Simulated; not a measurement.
**Charge state +2 of B_i (void) in SiO2 (P3_121)**

One charge state (+2) of a interstitial in SiO2 (P3_121), run in a cell of 72 host atoms with 1 B put in.

Main program and level: unnamed code; plane-wave PAW DFT, r2SCAN; relaxation and single points of a defect supercell at fixed charge in a uniform background.

## (1) Set-up

The cell holds 73 atoms: 24 Si, 48 O and 1 B. Its edges and angles: a = 9.842 Å, b = 9.842 Å, c = 10.833 Å, α = 90.0°, β = 90.0°, γ = 120.0°. It derives from SiO2 (space group P3_121). Nearest the centre at fractional (1.000, 0.173, 0.083): B73 at 0.00 Å, O54 at 2.26 Å, O6 at 2.26 Å, O59 at 2.27 Å, O7 at 2.27 Å, O13 at 2.39 Å, O44 at 2.39 Å, Si1 at 2.47 Å. The cell carries charge +2.

Structure file:

```xyz
73
Lattice="9.8422 0.0000 0.0000 -4.9211 8.5236 0.0000 0.0000 0.0000 10.8331" Properties=species:S:1:pos:R:3 pbc="T T T"
Si    1.3066    2.2631    0.0000
Si   -1.1539    1.9987    3.6110
Si    2.3079    0.0000    1.8055
O     0.3072    1.7610    4.2497
O     0.7818    3.6474    0.6387
O    -1.0891    3.1152    2.4442
O     1.3715    1.1466    1.1668
O     3.2424    0.6144    2.9723
O     2.7678    2.5008    4.7778
Si    1.3066    2.2631    5.4165
Si   -1.1539    1.9987    9.0276
Si    2.3079    0.0000    7.2220
O     0.3072    1.7610    9.6663
O     0.7818    3.6474    6.0552
O    -1.0891    3.1152    7.8608
O     1.3715    1.1466    6.5833
O     3.2424    0.6144    8.3889
O     2.7678    2.5008   10.1944
Si   -1.1539    6.5249    0.0000
Si   -3.6145    6.2605    3.6110
Si   -0.1527    4.2618    1.8055
O    -2.1533    6.0228    4.2497
O    -1.6787    7.9092    0.6387
O    -3.5496    7.3770    2.4442
O    -1.0891    5.4084    1.1668
O     0.7818    4.8762    2.9723
O     0.3072    6.7626    4.7778
Si   -1.1539    6.5249    5.4165
Si   -3.6145    6.2605    9.0276
Si   -0.1527    4.2618    7.2220
O    -2.1533    6.0228    9.6663
O    -1.6787    7.9092    6.0552
O    -3.5496    7.3770    7.8608
O    -1.0891    5.4084    6.5833
O     0.7818    4.8762    8.3889
O     0.3072    6.7626   10.1944
Si    6.2277    2.2631    0.0000
Si    3.7672    1.9987    3.6110
Si    7.2290    0.0000    1.8055
O     5.2283    1.7610    4.2497
O     5.7029    3.6474    0.6387
O     3.8320    3.1152    2.4442
O     6.2926    1.1466    1.1668
O     8.1635    0.6144    2.9723
O     7.6889    2.5008    4.7778
Si    6.2277    2.2631    5.4165
Si    3.7672    1.9987    9.0276
Si    7.2290    0.0000    7.2220
O     5.2283    1.7610    9.6663
O     5.7029    3.6474    6.0552
O     3.8320    3.1152    7.8608
O     6.2926    1.1466    6.5833
O     8.1635    0.6144    8.3889
O     7.6889    2.5008   10.1944
Si    3.7672    6.5249    0.0000
Si    1.3066    6.2605    3.6110
Si    4.7684    4.2618    1.8055
O     2.7678    6.0228    4.2497
O     3.2424    7.9092    0.6387
O     1.3715    7.3770    2.4442
O     3.8320    5.4084    1.1668
O     5.7029    4.8762    2.9723
O     5.2283    6.7626    4.7778
Si    3.7672    6.5249    5.4165
Si    1.3066    6.2605    9.0276
Si    4.7684    4.2618    7.2220
O     2.7678    6.0228    9.6663
O     3.2424    7.9092    6.0552
O     1.3715    7.3770    7.8608
O     3.8320    5.4084    6.5833
O     5.7029    4.8762    8.3889
O     5.2283    6.7626   10.1944
B     8.9886    1.4785    0.9028
```

Screening for the image-charge correction: ε∞ = (2.49, 2.49, 2.52), ε0 = (4.64, 4.64, 4.86), computed on the host (DFPT, PBEsol, on the r2SCAN cell), and a cell off the functional's own equilibrium shifts the ionic part.

The cell's shortest repeat is 9.8 Å.

The run is spin-polarised, with the moment locked to 1 μB.

## (2) Geometry, r2SCAN

Random displacements of about 0.05 Å break the site symmetry at the start, so that the relaxation can reach a distorted minimum if there is one. Forces are taken at one point at (¼, ¼, ¼). The cell holds 2 electrons fewer than the neutral one, with a uniform background that keeps it neutral on the whole. The electron count is odd, so at least one spin is unpaired; this run locks the moment at 1 μB.

Input file qp2_M1.relax/input.yaml:

```yaml
crystal:
  lattice:
    - [4.92110207, 0.0, 0.0]
    - [-2.46055103, 4.2617994, 0.0]
    - [0.0, 0.0, 5.41653476]
  atoms:
    - { symbol: Si, position: [0.53102872, 0.53102872, 0.0] }
    - { symbol: Si, position: [0.0, 0.46897128, 0.66666667] }
    - { symbol: Si, position: [0.46897128, 0.0, 0.33333333] }
    - { symbol: O, position: [0.26903805, 0.413213, 0.78458424] }
    - { symbol: O, position: [0.586787, 0.85582505, 0.11791757] }
    - { symbol: O, position: [0.14417495, 0.73096195, 0.4512509] }
    - { symbol: O, position: [0.413213, 0.26903805, 0.21541576] }
    - { symbol: O, position: [0.73096195, 0.14417495, 0.5487491] }
    - { symbol: O, position: [0.85582505, 0.586787, 0.88208243] }
  supercell: [2, 2, 2]
  defects:
    - { interstitial: { symbol: B, position: [1.0, 0.173454, 0.083333] } }
total_charge: 2
basis:
  ecutwfc: 500
  xc_grid: 2
hamiltonian:
  xc: r2scan
  pseudopotentials: { kind: paw, paw: { folder: soft_1 } }
kpoints:
  mp_grid: { grid: [1, 1, 1], shift: [0.25, 0.25, 0.25] }
magnetization:
  spin_polarized: true
  initial_magnetization: 1
  spin_locking: { lock_magnetization: hard }
scf:
  occupations: { method: fixed }
  max_iter: 80
output:
  forces: true
  charged_corrections: { epsilon: [2.49, 2.49, 2.52], static_epsilon: [4.64, 4.64, 4.86] }
relax:
  f_tol: 0.02
  max_steps: 80
  random_displacement: { amplitude: 0.05, seed: 3678 }
checkpoint:
  write: "../qp2_M1.relax.run"
  compress: false
  write_wavefunctions: true
  write_every: 100000
```

Run with:

```bash
dft run input.yaml --threads 4 --pin off --max-ram 15073MiB --backend cpu --events-out ev --progress --plain --runs-dir out
```

Numbers of over 12 decimals in the logs are rounded to 6 here.

The program printed:

```text
[... repeated set-up lines and file paths are left out, and long positions are rounded to six places ...]
Warning: This run holds its total moment fixed (magnetization.spin_locking.lock_magnetization: hard) and mixes its density by anderson or broyden (scf.mixing.algorithm, typed or taken by auto). [...]
Engine: dft, aarch64-unknown-linux-gnu
Pseudopotentials: kind: paw
Pseudopotential: Si, paw, valence charge 4, recommended cutoff 500 eV (meta_gga), soft_1/Si.paw
Pseudopotential: O, paw, valence charge 6, recommended cutoff 500 eV (meta_gga), soft_1/O.paw
Pseudopotential: B, paw, valence charge 3, recommended cutoff 500 eV (meta_gga), soft_1/B.paw
Functional definition: r2SCAN
  parameter k0 = 0.174
  parameter k1 = 0.065
  parameter a1 = 4.9479
  exchange = r2scan_x(k0 = k0, k1 = k1, a1 = a1)
  correlation = r2scan_c
Crystal: 73 atoms, lattice volume = 908.797 Å³
Basis set: ecut = 500 eV, 23025 PW (Γ), exchange–correlation on 144×144×160 points (8 copies of the dense FFT grid, shifted against one another)
Bands: 266, of which v1, the nominal top of the filled ones, is band 193 counted from 1 (192 counted from 0)
Symmetry: 1 space group operations
k-points: 1
Non-local potential: Si, projectors of the file, l = 0: 2, l = 1: 2, l = 2: 1
Non-local potential: O, projectors of the file, l = 0: 2, l = 1: 2, l = 2: 1
Non-local potential: B, projectors of the file, l = 0: 2, l = 1: 2, l = 2: 1
PAW form: soft (Blöchl's): semilocal exchange-correlation on the pseudo side does not see the compensation charge
PAW frozen core: Si, regenerated for the run's functional (the file was generated under x = pbe(κ = 0.804, μ = 0.219515), c = pbe(β = 0.066725))
PAW frozen core: O, regenerated for the run's functional (the file was generated under x = pbe(κ = 0.804, μ = 0.219515), c = pbe(β = 0.066725))
PAW frozen core: B, regenerated for the run's functional (the file was generated under x = pbe(κ = 0.804, μ = 0.219515), c = pbe(β = 0.066725))
PAW one-centre angular grid: Si, 302 points (default); XC on 160 Gauss nodes
PAW one-centre angular grid: O, 302 points (default); XC on 160 Gauss nodes
PAW one-centre angular grid: B, 302 points (default); XC on 223 of its mesh's 2233 points in the sphere
Initial density: superposition of atomic densities (chi_scale 0.1, normalization cell, long waves kept (reshape's long-wave potential 0.23 eV rms))
Starting moments: Σ|m| = 1 μB on 73 of 73 sites
Initial wavefunctions: pseudopotential atomic-orbital guess
Functional: x = r2scan, c = r2scan; τ floored in thin density (d = 2e-4 eV/Å³)
SCF iter   1: F=—  HF=-42914.339479 eV  |F-HF|=—  |Δ(HF+E_count)|=         —  Δρ=7.07e-2 (↑6.96e-2 ↓7.07e-2)  dr2=1.66e2  dr2_τ=4.35e0  dr2_m=1.53e-1  M=1.000 μB ∫|m|=1.046 μB  β_m=1.20  ethr=3.10e-3  ⟨swp⟩=5.0  Hψ=1728  notcnv=0  defer=140
preconditioner: auto → Resta (q_TF=auto, 2.364 Å⁻¹)  ε∞=2.6  [insulator: Δε(μ)=2.233 eV  Ē_g=19.097 eV  n_scr=212 (ndim 8)  ℏωp=24.2 eV  f_vac=0.003  ε∞_Penn≈2.6]
spin=Collinear: Resta preconditioning applied to the charge; magnetization (m = ρ↑ − ρ↓) channel mixes plain (no charge-response kernel on spin).
SCF iter   2: F=—  HF=-42879.962247 eV  |F-HF|=—  |Δ(HF+E_count)|=    3.44e1  Δρ=3.36e-2 (↑3.36e-2 ↓3.31e-2)  dr2=4.01e1  dr2_τ=4.75e-1  dr2_m=3.49e-3  M=1.000 μB ∫|m|=1.288 μB  β_m=1.20  ethr=3.10e-3  ⟨swp⟩=3.5  Hψ=948  notcnv=0  defer=140  κ⁻¹=1.0e0(r=1)
SCF iter   3: F=—  HF=-42876.807897 eV  |F-HF|=—  |Δ(HF+E_count)|=    3.15e0  Δρ=1.96e-2 (↑1.70e-2 ↓1.96e-2)  dr2=7.46e0  dr2_τ=1.20e-1  dr2_m=2.22e-1  M=1.000 μB ∫|m|=1.306 μB  β_m=1.20  ethr=3.10e-3  ⟨swp⟩=3.0  Hψ=859  notcnv=0  defer=143  κ⁻¹=7.8e-2(r=2)
SCF iter   4: F=—  HF=-42877.112460 eV  |F-HF|=—  |Δ(HF+E_count)|=   3.05e-1  Δρ=1.40e-2 (↑1.32e-2 ↓1.40e-2)  dr2=4.20e0  dr2_τ=6.67e-2  dr2_m=5.63e-2  M=1.000 μB ∫|m|=1.224 μB  β_m=1.20  ethr=1.94e-3  ⟨swp⟩=3.0  Hψ=563  notcnv=0  defer=143  κ⁻¹=1.8e-2(r=3)
SCF iter   5: F=—  HF=-42877.333054 eV  |F-HF|=—  |Δ(HF+E_count)|=   2.21e-1  Δρ=1.17e-2 (↑8.17e-3 ↓1.17e-2)  dr2=2.42e0  dr2_τ=4.31e-2  dr2_m=2.27e-1  M=1.000 μB ∫|m|=1.285 μB  β_m=1.20  ethr=1.09e-3  ⟨swp⟩=2.5  Hψ=546  notcnv=0  defer=143  κ⁻¹=1.7e-2(r=4)
SCF iter   6: F=—  HF=-42877.603725 eV  |F-HF|=—  |Δ(HF+E_count)|=   2.71e-1  Δρ=6.76e-3 (↑4.50e-3 ↓6.76e-3)  dr2=1.37e0  dr2_τ=1.17e-2  dr2_m=4.32e-2  M=1.000 μB ∫|m|=1.218 μB  β_m=1.20  ethr=6.29e-4  ⟨swp⟩=3.0  Hψ=554  notcnv=0  defer=143  κ⁻¹=2.7e-3(r=5)
SCF iter   7: F=—  HF=-42877.549002 eV  |F-HF|=—  |Δ(HF+E_count)|=   5.47e-2  Δρ=2.13e-3 (↑1.79e-3 ↓2.13e-3)  dr2=8.57e-2  dr2_τ=1.85e-3  dr2_m=3.32e-3  M=1.000 μB ∫|m|=1.123 μB  β_m=1.20  ethr=3.55e-4  ⟨swp⟩=2.5  Hψ=416  notcnv=0  defer=143  κ⁻¹=1.1e-3(r=6)
SCF iter   8: F=—  HF=-42877.623835 eV  |F-HF|=—  |Δ(HF+E_count)|=   7.48e-2  Δρ=7.24e-3 (↑7.93e-4 ↓7.24e-3)  dr2=1.35e0  dr2_τ=1.01e-2  dr2_m=1.08e-1  M=1.000 μB ∫|m|=1.208 μB  β_m=1.20  ethr=2.23e-5  ⟨swp⟩=3.0  Hψ=845  notcnv=0  defer=143  κ⁻¹=1.1e-3(r=7)
SCF iter   9: F=—  HF=-42877.595132 eV  |F-HF|=—  |Δ(HF+E_count)|=   2.87e-2  Δρ=5.57e-3 (↑7.10e-4 ↓5.57e-3)  dr2=7.73e-1  dr2_τ=5.74e-3  dr2_m=6.25e-2  M=1.000 μB ∫|m|=1.167 μB  β_m=1.20  ethr=2.23e-5  ⟨swp⟩=2.5  Hψ=546  notcnv=0  defer=143  κ⁻¹=3.3e-4(r=8)
SCF iter  10: F=—  HF=-42877.591069 eV  |F-HF|=—  |Δ(HF+E_count)|=   4.06e-3  Δρ=3.43e-3 (↑6.49e-4 ↓3.43e-3)  dr2=3.38e-1  dr2_τ=2.23e-3  dr2_m=2.48e-2  M=1.000 μB ∫|m|=1.162 μB  β_m=1.20  ethr=2.23e-5  ⟨swp⟩=2.5  Hψ=625  notcnv=0  defer=143  κ⁻¹=1.7e-4(r=8)
SCF iter  11: F=—  HF=-42877.589234 eV  |F-HF|=—  |Δ(HF+E_count)|=   1.84e-3  Δρ=3.72e-3 (↑4.32e-4 ↓3.72e-3)  dr2=3.66e-1  dr2_τ=2.36e-3  dr2_m=2.84e-2  M=1.000 μB ∫|m|=1.144 μB  β_m=1.20  ethr=2.23e-5  ⟨swp⟩=2.5  Hψ=493  notcnv=0  defer=143  κ⁻¹=3.0e-4(r=8)
SCF iter  12: F=—  HF=-42877.587558 eV  |F-HF|=—  |Δ(HF+E_count)|=   1.68e-3  Δρ=1.61e-3 (↑2.95e-4 ↓1.61e-3)  dr2=7.16e-2  dr2_τ=4.58e-4  dr2_m=5.28e-3  M=1.000 μB ∫|m|=1.143 μB  β_m=1.20  ethr=2.23e-5  ⟨swp⟩=2.5  Hψ=475  notcnv=0  defer=143  κ⁻¹=1.4e-4(r=8)
SCF iter  13: F=—  HF=-42877.587782 eV  |F-HF|=—  |Δ(HF+E_count)|=   2.24e-4  Δρ=1.03e-3 (↑1.40e-4 ↓1.03e-3)  dr2=2.79e-2  dr2_τ=1.76e-4  dr2_m=2.15e-3  M=1.000 μB ∫|m|=1.140 μB  β_m=1.20  ethr=1.86e-5  ⟨swp⟩=1.0  Hψ=471  notcnv=0  defer=140  κ⁻¹=5.5e-5(r=8)
SCF iter  14: F=—  HF=-42877.587686 eV  |F-HF|=—  |Δ(HF+E_count)|=   9.55e-5  Δρ=8.00e-4 (↑8.14e-5 ↓8.00e-4)  dr2=1.70e-2  dr2_τ=1.13e-4  dr2_m=1.24e-3  M=1.000 μB ∫|m|=1.138 μB  β_m=1.20  ethr=7.24e-6  ⟨swp⟩=1.0  Hψ=393  notcnv=0  defer=139  κ⁻¹=1.2e-5(r=8)
[...]
SCF iter   3: F=—  HF=-42884.463363 eV  |F-HF|=—  |Δ(HF+E_count)|=   6.66e-5  Δρ=3.98e-5 (↑3.84e-5 ↓3.98e-5)  dr2=3.55e-5  dr2_τ=1.13e-6  dr2_m=1.74e-7  M=1.000 μB ∫|m|=1.067 μB  β_m=1.20  ethr=7.51e-8  ⟨swp⟩=2.0  Hψ=640  notcnv=0  defer=136  κ⁻¹=1.1e-1(r=2)
SCF iter   4: F=—  HF=-42884.464108 eV  |F-HF|=—  |Δ(HF+E_count)|=   7.45e-4  Δρ=1.87e-5 (↑1.80e-5 ↓1.87e-5)  dr2=4.66e-6  dr2_τ=1.11e-7  dr2_m=1.56e-7  M=1.000 μB ∫|m|=1.067 μB  β_m=1.20  ethr=9.21e-9  ⟨swp⟩=2.0  Hψ=781  notcnv=0  defer=136  κ⁻¹=1.7e-3(r=3)
SCF iter   5: F=—  HF=-42884.464110 eV  |F-HF|=—  |Δ(HF+E_count)|=   2.24e-6  Δρ=1.06e-5 (↑1.06e-5 ↓9.88e-6)  dr2=1.96e-6  dr2_τ=3.62e-8  dr2_m=7.70e-9  M=1.000 μB ∫|m|=1.067 μB  β_m=1.20  ethr=1.21e-9  ⟨swp⟩=2.5  Hψ=694  notcnv=0  defer=136  κ⁻¹=2.8e-4(r=4)
SCF iter   6: F=—  HF=-42884.464110 eV  |F-HF|=—  |Δ(HF+E_count)|=   3.03e-7  Δρ=4.83e-6 (↑4.21e-6 ↓4.83e-6)  dr2=4.26e-7  dr2_τ=7.39e-9  dr2_m=6.48e-9  M=1.000 μB ∫|m|=1.067 μB  β_m=1.20  ethr=5.09e-10  ⟨swp⟩=2.0  Hψ=624  notcnv=0  defer=136  κ⁻¹=1.3e-4(r=5)
SCF iter   7: F=—  HF=-42884.464111 eV  |F-HF|=—  |Δ(HF+E_count)|=   2.91e-7  Δρ=1.81e-6 (↑1.81e-6 ↓1.15e-6)  dr2=4.94e-8  dr2_τ=8.15e-10  dr2_m=6.30e-9  M=1.000 μB ∫|m|=1.067 μB  β_m=1.20  ethr=2.60e-11  ⟨swp⟩=3.0  Hψ=1817  notcnv=0  κ⁻¹=2.2e-5(r=6)
SCF iter   8: F=—  HF=-42884.464111 eV  |F-HF|=—  |Δ(HF+E_count)|=   3.16e-8  Δρ=1.19e-6 (↑1.19e-6 ↓7.70e-7)  dr2=2.39e-8  dr2_τ=3.34e-10  dr2_m=1.52e-9  M=1.000 μB ∫|m|=1.067 μB  β_m=1.20  ethr=1.28e-11  ⟨swp⟩=3.5  Hψ=1274  notcnv=0  κ⁻¹=4.9e-6(r=7)
SCF iter   9: F=-42884.464111 eV  HF=-42884.464111 eV  |F-HF|=5.36e-9  |Δ(HF+E_count)|=   9.01e-9  Δρ=4.89e-7 (↑4.89e-7 ↓4.79e-7)  dr2=5.64e-9  dr2_τ=1.21e-10  dr2_m=3.63e-11  M=1.000 μB ∫|m|=1.067 μB  ethr=6.20e-12  ⟨swp⟩=3.5  Hψ=1220  notcnv=0
SCF 12 converged in 9 iterations: F = -42884.464111 eV  dr2 = 5.64e-9
relax step  12: F+E_penalty+E_count = -42884.46411055 eV  Δ(F+E_penalty+E_count) = -1.787e-4 eV  max|allowed force component| = 6.879e-3 eV/Å  Δτ_max = 0.0042 Å  (9 SCF iters, accepted)
NSCF: frozen V_eff on 1 k-points
the band table was solved once a step of the walk had ended and its energy, with any forces and stress, was formed, with the checks that follow a solve (2929 applications of the Hamiltonian). They found nothing against the state; [...]
iter 1 solved again at ethr=1.46e-12 eV; its pass at ethr=3.10e-3 eV (dr2=5.63e-9 eV) is discarded
SCF iter   1: F=—  HF=-42884.464111 eV  |F-HF|=—  |Δ(HF+E_count)|=         —  Δρ=4.89e-7 (↑4.89e-7 ↓4.79e-7)  dr2=5.62e-9  dr2_τ=1.21e-10  dr2_m=3.68e-11  M=1.000 μB ∫|m|=1.067 μB  β_m=1.20  ethr=1.46e-12  ⟨swp⟩=2.0  Hψ=1842  notcnv=0
SCF iter   2: F=-42884.464111 eV  HF=-42884.464111 eV  |F-HF|=3.41e-9  |Δ(HF+E_count)|=   2.44e-9  Δρ=3.59e-7 (↑3.59e-7 ↓3.55e-7)  dr2=3.37e-9  dr2_τ=6.15e-11  dr2_m=1.35e-12  M=1.000 μB ∫|m|=1.067 μB  ethr=1.46e-12  ⟨swp⟩=2.0  Hψ=917  notcnv=0
SCF 13 converged in 2 iterations: F = -42884.464111 eV  dr2 = 3.37e-9
NSCF: frozen V_eff on 1 k-points
the band table was solved once a step of the walk had ended and its energy, with any forces and stress, was formed, with the checks that follow a solve (1869 applications of the Hamiltonian). They found nothing against the state; [...]
SCF converged after 2 iterations
Stability not checked: this state was not tested for a lower state beside it, because the mixer in use, unlike msr1, does not test its closes by its own steps (another_mixer; see scf.mixing.algorithm and scf.lower_state_search)
Magnetization: 1.0000 μB (193.0000 up, 192.0000 down)
Absolute magnetization: 1.0674 μB (∫|ρ↑−ρ↓|, with the PAW one-centre terms)
Spin contamination: 0.0038 ħ² per cell (⟨S²⟩ above its minimum at these occupations)
Per-site moments (μB) at R_I (Å): [(-0.00044096, 0.659530), (-2.325938641863945e-5, 0.652868), (0.000296982, 0.663565), [... 70 left out ...]
Free energy (F): -42884.464111 eV
Harris-Foulkes:  -42884.464111 eV  (|F-HF|=3.41e-9)
Internal energy: -42884.464111 eV  (E = F + TS)
E sigma→0 (E₀):  -42884.464111 eV
Fermi energy:    3.852846 (↑ 3.852846, ↓ 2.315775) eV
--- Per-component energies (eV) ---
  E_band       = -1930.679950
  E_kinetic    = 9413.578934
  E_local      = -23408.298588  (includes V_loc(G=0)·N_el)
  E_nonlocal   = 2992.762000
  E_hartree    = 8592.202721
  E_xc         = -4732.119582
  E_vxc        = -6234.666188  (∫ρ·V_xc dr)
  E_paw        = -20479.999493  (= ΣΔE_a)
  E_vpaw       = -2268.018998  (= ΣTr[D̂ρ^β])
  E_aug_tail   = 0.013669  (compensation charges beyond the density's cutoff)
  E_vtau       = 389.543908  (kinetic-family band-sum trace: ∫τ·v_τ [+ j·A + Jᵃ·Aᵃ] dr)
  E_ewald      = -15259.217762
  E_core_change = -3.386011  (= ΣΔE_core)
  E_smearing   = -0.000000  (= −TS)
  E_closure    = -0.000000  (closes the sum)
  E_deformation_potential = 23.999800  (in the stress; not in F)
  Σ components = -42884.464111   (vs F -42884.464111, Δ=0.00e0)
--- Forces (eV/Å), atoms counted from 1 ---
  atom   1  Si     0.00001785    -0.00322964     0.00092686
  atom   2  Si    -0.00095934    -0.00430264     0.00379802
  [... 2 atoms left out ...]
  atom   5  O     -0.00074391    -0.00162199     0.00109940
  atom   6  O      0.00067837     0.00080898     0.00082721
  atom   7  O      0.00064006     0.00207475    -0.00222208
  [... 5 atoms left out ...]
  atom  13  O      0.00129470     0.00194945     0.00169573
  [... 25 atoms left out ...]
  atom  39  Si     0.00324871    -0.00332891     0.00365488
  [... 4 atoms left out ...]
  atom  44  O      0.00040950     0.00314381     0.00053400
  [... 9 atoms left out ...]
  atom  54  O     -0.00207643     0.00015487     0.00038756
  [... 4 atoms left out ...]
  atom  59  O     -0.00059937     0.00002367    -0.00271295
  [... 13 atoms left out ...]
  atom  73  B      0.00326052    -0.00406110     0.00114297
  max |Σ_I F_I| component: 1.81e-3 eV/Å
--- Charged-cell corrections in eV (Makov–Payne, q = +2.000 e, ε = [4.640, 4.640, 4.860]) ---
  F (periodic)     = -42884.464111  (uncorrected; the corrections below are reported, never added to it)
  E_corr1          = +1.791898  (monopole, q²α_M/2ε̄L, of the cell on which ε is isotropic)
  F Makov-Payne    = -42882.672213  (F + E_corr1; no measured alignment; for a localised charge, not one spread in a band: unchecked)
  no potential alignment in this run, which stands beside a crystal: run the host's input off dft write-host-input, and read the two finished runs by dft place-levels (neither reads a slab, a wire or a sheet, whose cell leaves a vacuum)
--- Band table (eV) ---
  k-point 0 ↑: bands = ["-20.0092", "-19.4369", "-18.2053", "-18.0101", [... 258 left out ...] "14.9496", "14.9816", "15.0458", "15.1194"]
  k-point 0 ↓: bands = ["-19.8975", "-19.3354", "-18.1939", "-17.9936", [... 258 left out ...] "14.9682", "14.9951", "15.0585", "15.1334"]
--- Relaxed structure (12 steps of the walk, 11 accepted, 0 SCFs on fresh bases) ---
  F+E_penalty+E_count = -42884.46411055 eV   max|allowed force component| = 6.879e-3 eV/Å
  atoms:
    - { symbol: Si, position: [0.285692, 0.262881, -0.002018] }
    - { symbol: Si, position: [-0.013694, 0.216865, 0.333887] }
    [... 2 atoms left out ...]
    - { symbol: O, position: [0.302151, 0.423840, 0.056060] }
    - { symbol: O, position: [0.056280, 0.336263, 0.192072] }
    - { symbol: O, position: [0.222273, 0.135097, 0.106292] }
    [... 5 atoms left out ...]
    - { symbol: O, position: [0.150064, 0.207422, 0.891525] }
    [... 25 atoms left out ...]
    - { symbol: Si, position: [0.715173, -0.022792, 0.170100] }
    [... 4 atoms left out ...]
    - { symbol: O, position: [0.850053, 0.056609, 0.277181] }
    [... 9 atoms left out ...]
    - { symbol: O, position: [0.944177, 0.281108, 0.975274] }
    [... 4 atoms left out ...]
    - { symbol: O, position: [0.777949, 0.912327, 0.061822] }
    [... 13 atoms left out ...]
    - { symbol: B, position: [-0.001432, 0.241775, 0.084080] }
```

The job ended after 10 min (4 threads of Arm Neoverse V2, shared host; peak memory 3.6 GiB).

Relaxation path:

```tsv
step	energy less that of the first step (eV)	largest force component (eV/Å)
1	0.0000	3.8797
2	-1.9393	3.2270
3	-3.9439	2.2421
4	-4.6450	1.9567
5	-5.9252	2.1149
6	-6.4478	1.5447
7	-6.6992	1.2829
8	-6.6365	1.1598
9	-6.8687	0.2493
10	-6.8755	0.0803
11	-6.8760	0.0289
12	-6.8761	0.0069
```

Relaxation step 8 was tried and not accepted.

The atoms that moved most (Å, from the sites as typed, ahead of the random displacement, the mean shift of all atoms taken out):

```tsv
atom	dx	dy	dz	length
B73	-0.350	0.582	0.002	0.679
O6	-0.012	-0.250	-0.369	0.446
O54	0.220	-0.105	0.365	0.439
O45	-0.058	0.102	-0.205	0.237
O15	-0.057	0.100	0.200	0.231
Si1	0.211	-0.023	-0.028	0.214
Si39	-0.078	-0.195	0.031	0.212
O52	0.138	0.159	0.004	0.211
```

The largest force component ends at 0.0069 eV/Å, within the tolerance of 0.02 eV/Å. The energy fell by 6.88 eV, counted from the randomly displaced start.

Neighbours of B73 at the end:

```tsv
atom	distance (Å)
O6	1.424
O54	1.426
O43	2.578
O5	2.622
Si37	2.624
Si21	2.644
O44	2.678
O13	2.682
Si2	2.714
Si11	2.718
```

Among the atoms that came to bonding distance: O6–B73 1.42 Å (from 2.26); O54–B73 1.43 Å (from 2.26).

(Part 1 of 2 ends here.)

[Logs are printed without paths, hosts, clocks, repeated set-up lines and the standing remarks that a program may print on its own settings, such as how far it seeks lower states.]

[Hosts, paths, dates, database ids (printed as entryN), source tags and the programs' standing remarks are cut or masked in the printed files.]

[A defect's name tells the site on which it was built; relaxed atoms can leave that site.]

[For some hosts the program warned that the k-mesh of the response run may be too coarse for force constants and the static dielectric constant; such warnings are not shown here.]
